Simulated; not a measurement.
# Charge state +3 of V_P in BP (F-43m), part 2 of 2

Aim: the structure, spin and electronic states of V_P in BP (F-43m) with charge +3. The model is a cell of 54 host atoms with 1 P taken out.

Plane-wave PAW DFT, r2SCAN; relaxation and single points of a defect supercell at fixed charge in a uniform background.

So far: Set-up; Geometry, r2SCAN.

## 3. Single point

Level of this step: plane-wave PAW DFT, r2SCAN; single point of a charged defect supercell on the structure relaxed with r2SCAN.

This run also reports how far each state near the gap is spread.

qp3.point/input.yaml

```yaml
crystal:
  checkpoint: "../qp3.relax.run"
  host: checkpoint
total_charge: 3
basis:
  ecutwfc: 500
  xc_grid: 2
hamiltonian:
  xc: r2scan
kpoints:
  mp_grid: { grid: [2, 2, 2], shift: [0.5, 0.5, 0.5] }
scf:
  occupations: { method: fixed }
  max_iter: 60
output:
  forces: true
  eigenvalues: true
  charged_corrections:
    epsilon: 9.31
    static_epsilon: 9.42
    defect_position: [0.25, 0.583333, 0.583333]
  eigenstates: { localisation: true }
  populations: true
checkpoint:
  read: "../qp3.relax.run"
  write: "../qp3.point.run"
  compress: false
  write_wavefunctions: false
  write_every: 100000
```

Started as:

```sh
> dft run input.yaml --threads 4 --pin off --max-ram 7536MiB --backend cpu --events-out ev --progress --plain --runs-dir out
```

Numbers of over 12 decimals in the logs are rounded to 6 here.

The log of the run:

```text
[...]
crystal.checkpoint: the structure is that of <dir>, a `relax` run, at its step 10: its result, under r2scan at a charge of 3 e; 53 atoms read, 0 with a starting moment; crystal.structure_sha256 for this input is
[...]
Crystal: 53 atoms, lattice volume = 630.197 Å³
Basis set: ecut = 500 eV, 16049 PW (Γ), exchange–correlation on 144×144×144 points (8 copies of the dense FFT grid, shifted against one another)
Bands: 157, of which v1, the nominal top of the filled ones, is band 104 counted from 1 (103 counted from 0)
Symmetry: 1 space group operations
[...]
k-points: 4 of 8 (time reversal used)
[...]
SCF iter   1: F=—  HF=-24012.370519 eV  |F-HF|=—  |Δ(HF+E_count)|=         —  Δρ=8.17e-7  dr2=3.24e-9  dr2_τ=4.08e-11  ethr=4.94e-12  ⟨swp⟩=3.0  Hψ=1463  notcnv=0
[...]
SCF iter   2: F=-24012.370519 eV  HF=-24012.370519 eV  |F-HF|=8.48e-10  |Δ(HF+E_count)|=   1.35e-9  Δρ=5.19e-7  dr2=1.33e-9  dr2_τ=1.13e-11  ethr=1.56e-12  ⟨swp⟩=2.0  Hψ=1060  notcnv=0
SCF 1 converged in 2 iterations: F = -24012.370519 eV  dr2 = 1.33e-9
[...]
SCF converged after 2 iterations
Free energy (F): -24012.370519 eV
[...]
Internal energy: -24012.370519 eV  (E = F + TS)
E sigma→0 (E₀):  -24012.370519 eV
Fermi energy:    8.380297 eV
[...]
--- Forces (eV/Å), atoms counted from 1 ---
  atom   1  B      0.00868985    -0.01672965     0.00162223
  atom   2  P     -0.00810710     0.01946615     0.00353130
  [... 8 atoms left out ...]
  atom  11  P     -0.00944989     0.00750123     0.00563358
  [... 3 atoms left out ...]
  atom  15  P     -0.00100363     0.01369015     0.00071673
  atom  16  B      0.00443271    -0.00620497    -0.00071918
  [... 8 atoms left out ...]
  atom  25  P     -0.00735719    -0.00149065     0.00100574
  [... 1 atom left out ...]
  atom  27  P     -0.01847305     0.01129355     0.00248462
  atom  28  B      0.00368123     0.00568526    -0.00188857
  [... 3 atoms left out ...]
  atom  32  B     -0.00304522    -0.00628694     0.00187245
  [... 1 atom left out ...]
  atom  34  B      0.01492975    -0.00816115     0.00345742
  [... 12 atoms left out ...]
  atom  47  P     -0.00601333     0.00452651    -0.00302202
  [... 3 atoms left out ...]
  atom  51  P      0.00506852     0.00269218     0.00185587
  [... 2 atoms left out ...]
  max |Σ_I F_I| component: 1.99e-3 eV/Å
--- Charged-cell corrections in eV (Makov–Payne, q = +3.000 e, ε = 9.310 of the electrons, 9.420 with the ions) ---
[...]
E_corr1          = +2.344744  (monopole, q²α_M/2εL)
  F Makov-Payne    = n/a  (the rows are of the electrons' constant alone; dft place-levels tells what screens the charge)
[...]
--- Band table (eV) ---
[...]
[... further k-points left out ...]
--- Löwdin populations: 53 sites ---
  site symbol       q [e]
     0      B      3.6492
     1      P      4.2027
  [... 8 atoms left out ...]
    10      P      4.1953
  [... 3 atoms left out ...]
    14      P      4.1945
    15      B      3.3534
  [... 8 atoms left out ...]
    24      P      4.1951
  [... 1 atom left out ...]
    26      P      4.1964
    27      B      3.3488
  [... 3 atoms left out ...]
    31      B      3.3525
  [... 1 atom left out ...]
    33      B      3.3425
  [... 12 atoms left out ...]
    46      P      4.1953
  [... 3 atoms left out ...]
    50      P      4.1961
  [... 2 atoms left out ...]
  spilling = 0.008571 (of n_electrons = 208.000000)
```

It took 18 s on 4 threads of Arm Neoverse V2, shared host; peak memory 2.5 GiB.

From eigenstates.tsv, first k-point; energies on the run's zero. The participation number counts the atoms that a state is spread over, of 53; bands count from 0.

| spin | band | energy (eV) | occupation | participation | largest share on | share |
| --- | --- | --- | --- | --- | --- | --- |
| both | 98 | 7.392 | 2.00 | 44.2 | B18 | 0.03 |
| both | 99 | 7.585 | 2.00 | 47.5 | B26 | 0.03 |
| both | 100 | 7.636 | 2.00 | 47.6 | B14 | 0.04 |
| both | 101 | 7.683 | 2.00 | 44.3 | B9 | 0.04 |
| both | 102 | 8.009 | 2.00 | 11.3 | B16 | 0.15 |
| both | 103 | 8.380 | 2.00 | 44.8 | B9 | 0.04 |
| both | 104 | 8.460 | 0.00 | 44.1 | B9 | 0.04 |
| both | 105 | 10.090 | 0.00 | 7.4 | B34 | 0.34 |
| both | 106 | 10.490 | 0.00 | 11.4 | B16 | 0.22 |
| both | 107 | 10.495 | 0.00 | 11.6 | B28 | 0.26 |
| both | 108 | 10.944 | 0.00 | 46.0 | B28 | 0.06 |

Under r2SCAN at the first k-point of a 2×2×2 shifted mesh, the highest filled state is spread over 45 of 53 atoms, and the lowest empty one, 0.08 eV above it, is spread over 44 of 53 atoms.

Löwdin populations of the atoms near the centre, and their excess over far atoms of the same element, which can also hold differences between inequivalent host sites (the log counts sites from 0):

```csv
atom,distance from the centre (Å),electrons,excess
B16,2.31,3.353,-0.273
B32,2.31,3.352,-0.274
B34,2.31,3.342,-0.284
B28,2.32,3.349,-0.277
P15,3.21,4.195,-0.003
P51,3.21,4.196,-0.002
P11,3.21,4.195,-0.002
P27,3.21,4.196,-0.001
```

From the caveats of place-levels on the r2SCAN run of this state at a 2×2×2 shifted mesh, each cut to its opening words:

- charge +3: it parts from the run at its places by a charge that spreads by about 1.5 Å along one vector (1.4 Å or more is wide), by its potential at epsilon 9.31, taken [...]
- charge +3: a band-filling correction moves a carrier to the host's band edge, which changes its energy by -1.879 eV
- charge +3: its alignment with the host at atomic sites is doubtful: the mean over the far sites moves by -0.2751 eV from their farther parts to their nearer, more than [...]

## 4. Outcome

```
charge                                                                 : +3
total moment                                                           : none, the run has no spin polarisation
energy gained in the first finished relaxation of this state as set up : 2.29 eV, from the randomly displaced start
largest displacement from the ideal sites                              : 0.35 Å
atoms nearest to the centre                                            : B 2.31, B 2.31, B 2.31, B 2.32, P 3.21, P 3.21, P 3.21, P 3.21, P 3.21, P 3.21, P 3.21, P 3.22, P 3.22, P 3.22 Å
highest filled state at the first k-point                              : spread over 45 of 53 atoms
lowest empty state at the first k-point                                : 0.08 eV above it, spread over 44 of 53 atoms
```

What this shows: At charge +3 the cell relaxes by 2.29 eV from its start (a figure that depends in part on that start) in its first finished relaxation; after the last one (r2SCAN) atoms stand up to 0.35 Å from the ideal sites; at the first k-point the highest filled state is spread over 45 of 53 atoms and the lowest empty one lies 0.08 eV above it. place-levels (r2SCAN) holds charge +3 at 0 μB (lowest) and 2 μB (0.08 eV over the lowest), and puts (+3/+2) at -0.03 eV (with band filling) (no change of the lowest state) above the valence top, with a gap of 1.41 eV. The energy fell by 2.286 eV from the randomly displaced start; against the sites as typed, B34 ends farthest off, by 0.35 Å, once the mean shift is taken out. Against a neutral run at the same places, place-levels reads the difference in charge as wide (1.48 Å where it is widest against the cell, wide from 1.36 Å); the carrier so read can be that of either run. Under r2SCAN at a 2×2×2 shifted mesh, the place-levels run that reads this state adds a band-filling term of -1.88 eV, which it does where it finds carriers beyond a band edge of the host. Limits: r2SCAN makes the gap too small and tends to spread out bound carriers.

[Logs are printed without paths, hosts, clocks, repeated set-up lines and the standing remarks that a program may print on its own settings, such as how far it seeks lower states.]

[Hosts, paths, dates, database ids (printed as entryN), source tags and the programs' standing remarks are cut or masked in the printed files.]

[A defect's name tells the site on which it was built; relaxed atoms can leave that site.]

[For some hosts the program warned that the k-mesh of the response run may be too coarse for force constants and the static dielectric constant; such warnings are not shown here.]
